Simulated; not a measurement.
# The antisite N_Ga in GaN (P6_3mc) at charge −2, part 2 of 2

One charge state (−2) of a antisite in GaN (P6_3mc), run in a cell of 72 host atoms with 1 Ga taken out and 1 N put in.

Plane-wave PAW DFT, r2SCAN; relaxation and single points of a defect supercell at fixed charge in a uniform background.

So far: Starting point; Relaxing the atoms, r2SCAN.

## Step 3: Single point

Level of this step: plane-wave PAW DFT, r2SCAN; single point of a supercell at fixed charge in a uniform background.

Defect states can disperse in a cell of this size, so the energy is taken again at a 2×2×2 shifted mesh, on the relaxed structure. This run also reports how far each state near the gap is spread.

The sampling is now a 2×2×2 shifted mesh.

The input, qm2.semi/input.yaml:

```yaml
crystal:
  checkpoint: "../qm2.relax.run"
  host: checkpoint
total_charge: -2
basis:
  ecutwfc: 500
  xc_grid: 2
hamiltonian:
  xc: r2scan
kpoints:
  mp_grid: { grid: [2, 2, 2], shift: [0.5, 0.5, 0.5] }
scf:
  occupations: { method: fixed }
  max_iter: 100
output:
  forces: true
  charged_corrections:
    epsilon: [5.84, 5.84, 6.02]
    static_epsilon: [10.1, 10.1, 11.18]
    defect_position: [0.444444, 0.555556, 0.499554]
  eigenvalues: true
  eigenstates: { localisation: true }
checkpoint:
  read: "../qm2.relax.run"
  write: "../qm2.semi.run"
  compress: false
  write_wavefunctions: false
  write_every: 100000
```

Started as:

```bash
dft run input.yaml --threads 32 --pin off --max-ram 84787MiB --backend cuda --events-out ev --progress --plain --runs-dir out --max-vram 78GiB
```

Numbers of over 12 decimals in the logs are rounded to 6 here.

The log of the run:

```text
[...]
crystal.checkpoint: the structure is that of <dir>, a `relax` run, at its step 17: its result, under r2scan at a charge of -2 e; 72 atoms read, 0 with a starting moment; crystal.structure_sha256 for this input is
[...]
device memory: the entry about to start is reckoned to put 14.6 GiB on a device that reports 176.4 GiB free (of which the cap on the GPU budget leaves the run 78.0 GiB)
GPU FFT provider: cuFFT
GPU libraries: cuBLAS 13.8.1, cuFFT 12.4.0, cuSOLVER 12.3.2
GPU matrix products: emulated (plane waves: as basis.precision tells), large ones in fixed point in workspaces of 1.00 GiB
Crystal: 72 atoms, lattice volume = 818.710 Å³
Basis set: ecut = 500 eV, 20899 PW (Γ), exchange–correlation on 144×144×160 points (8 copies of the dense FFT grid, shifted against one another)
Bands: 393, of which v1, the nominal top of the filled ones, is band 321 counted from 1 (320 counted from 0)
Symmetry: 1 space group operations
[...]
k-points: 4 of 8 (time reversal used)
[...]
Stability of the state it starts from, as read at its close in the unpolarized treatment: not read negative (Ritz values of 1 − χ₀K, real part plus size of imaginary part, from 0.97 to 1.1, by its mixing steps under no symmetry)
[...]
GPU buffer pool allocated for 414720 grid points (all kernels)
GPU transforms: local potential: pruned to the plane-wave sphere, on 72×72×75; band sums: pruned to the plane-wave sphere, on 72×72×80
[...]
SCF iter   7: F=-146913.447186 eV  HF=-146913.447186 eV  |Δ(HF+E_count)|=   9.23e-8  Δρ=3.01e-6  dr2=5.79e-8  dr2_τ=6.42e-9  Hψ=8891
SCF 1 converged in 7 iterations: F = -146913.447186 eV  dr2 = 5.79e-8
[...]
SCF converged after 7 iterations
Free energy (F): -146913.447186 eV
[...]
Internal energy: -146913.447186 eV  (E = F + TS)
E sigma→0 (E₀):  -146913.447186 eV
Fermi energy:    11.420291 eV
[...]
--- Forces (eV/Å), atoms counted from 1 ---
  atom   1  Ga    -0.01482590     0.00596358     0.00385335
  atom   2  Ga    -0.01554620     0.00813423    -0.00283305
  [... 4 atoms left out ...]
  [... 66 more lines of this table ...]
  max |Σ_I F_I| component: 1.48e-3 eV/Å
[...]
F Makov-Payne    = n/a  (the rows are of the electrons' constant alone; dft place-levels tells what screens the charge)
[...]
--- Band table (eV) ---
[...]
```

Run time: 2.9 s. Hardware: 1 × NVIDIA GB200 with 32 threads of Arm Neoverse V2, shared host; peak memory 1.8 GiB; 24 s of CPU time.

Under r2SCAN at a 2×2×2 shifted mesh the largest force component on this structure is 0.14 eV/Å, so it isn't at rest in these settings.

States next to the filling edge at the first k-point, on the run's own zero (eigenstates.tsv). The participation number counts the atoms that a state is spread over, of 72; bands count from 0.

```tsv
spin	band	energy (eV)	occupation	participation	largest share on	share
both	315	8.860	2.00	37.1	N11	0.06
both	316	8.947	2.00	40.2	N40	0.06
both	317	9.106	2.00	25.2	N34	0.09
both	318	9.750	2.00	3.6	N11	0.52
both	319	10.117	2.00	5.1	N40	0.42
both	320	11.420	2.00	3.0	N34	0.56
both	321	13.050	0.00	45.3	N34	0.06
both	322	13.464	0.00	25.6	N34	0.14
both	323	13.890	0.00	53.4	N34	0.05
both	324	14.070	0.00	62.4	Ga42	0.03
both	325	14.208	0.00	60.6	Ga41	0.03
```

Under r2SCAN at the first k-point of a 2×2×2 shifted mesh, the highest filled state is spread over 3 of 72 atoms, and the lowest empty one, 1.63 eV above it, is spread over 45 of 72 atoms.

From the caveats of place-levels on the r2SCAN run of this state at a 2×2×2 shifted mesh, each cut to its opening words:

- charge −2: how wide its charge is, is not read beside other atoms or cores, and a band state would take no correction
- charge −2: a band-filling correction moves a carrier to the host's band edge, which changes its energy by -0.317 eV
- charge −2: its alignment with the host at atomic sites is doubtful: the mean over the far sites moves by +0.1005 eV from their farther parts to their nearer, more than [...]
- charge −2: the far atoms show a dipole or second moment of the defect's charge, for which the correction takes or leaves out 0.083 eV: further moments aren't read, and [...]

## Step 4: Results

```yaml
charge: −2
total_moment: none, the run has no spin polarisation
energy_gained_in_the_first_finished_relaxation_of_this_state_as_set_up: 4.75 eV, from the randomly displaced start
largest_displacement_from_the_ideal_sites: 0.81 Å
neighbours_of_n34: N 1.63, N 1.64, Ga 2.43, Ga 2.46, N 2.64, Ga 2.97, Ga 2.98, N 2.98 Å
move_of_n34_off_its_site: 0.81 Å
highest_filled_state_at_the_first_k_point: spread over 3 of 72 atoms
lowest_empty_state_at_the_first_k_point: 1.63 eV above it, spread over 45 of 72 atoms
```

In words: At charge −2 the cell relaxes by 4.75 eV from its start (a figure that depends in part on that start) in its first finished relaxation; after the last one (r2SCAN) atoms stand up to 0.81 Å from the ideal sites; at the first k-point the highest filled state is spread over 3 of 72 atoms and the lowest empty one lies 1.63 eV above it. place-levels (r2SCAN) holds charge −2 at 0 μB, and puts (−1/−2) at 2.81 eV (with band filling) above the valence top, with a gap of 2.35 eV. The energy fell by 4.752 eV from the randomly displaced start; against the sites as typed, N34 ends farthest off, by 0.81 Å, once the mean shift is taken out. N34 ends 0.82 Å from where it was put, so the defect's name tells the start alone. Under r2SCAN at a 2×2×2 shifted mesh, the place-levels run that reads this state adds a band-filling term of -0.32 eV, which it does where it finds carriers beyond a band edge of the host. What this leaves open: r2SCAN makes the gap too small and tends to spread out bound carriers; force components of up to 0.14 eV/Å remain in a run at the final settings.

[Logs are printed without paths, hosts, clocks, repeated set-up lines and the standing remarks that a program may print on its own settings, such as how far it seeks lower states.]

[Hosts, paths, dates, database ids (printed as entryN), source tags and the programs' standing remarks are cut or masked in the printed files.]

[A defect's name tells the site on which it was built; relaxed atoms can leave that site.]

[For some hosts the program warned that the k-mesh of the response run may be too coarse for force constants and the static dielectric constant; such warnings are not shown here.]
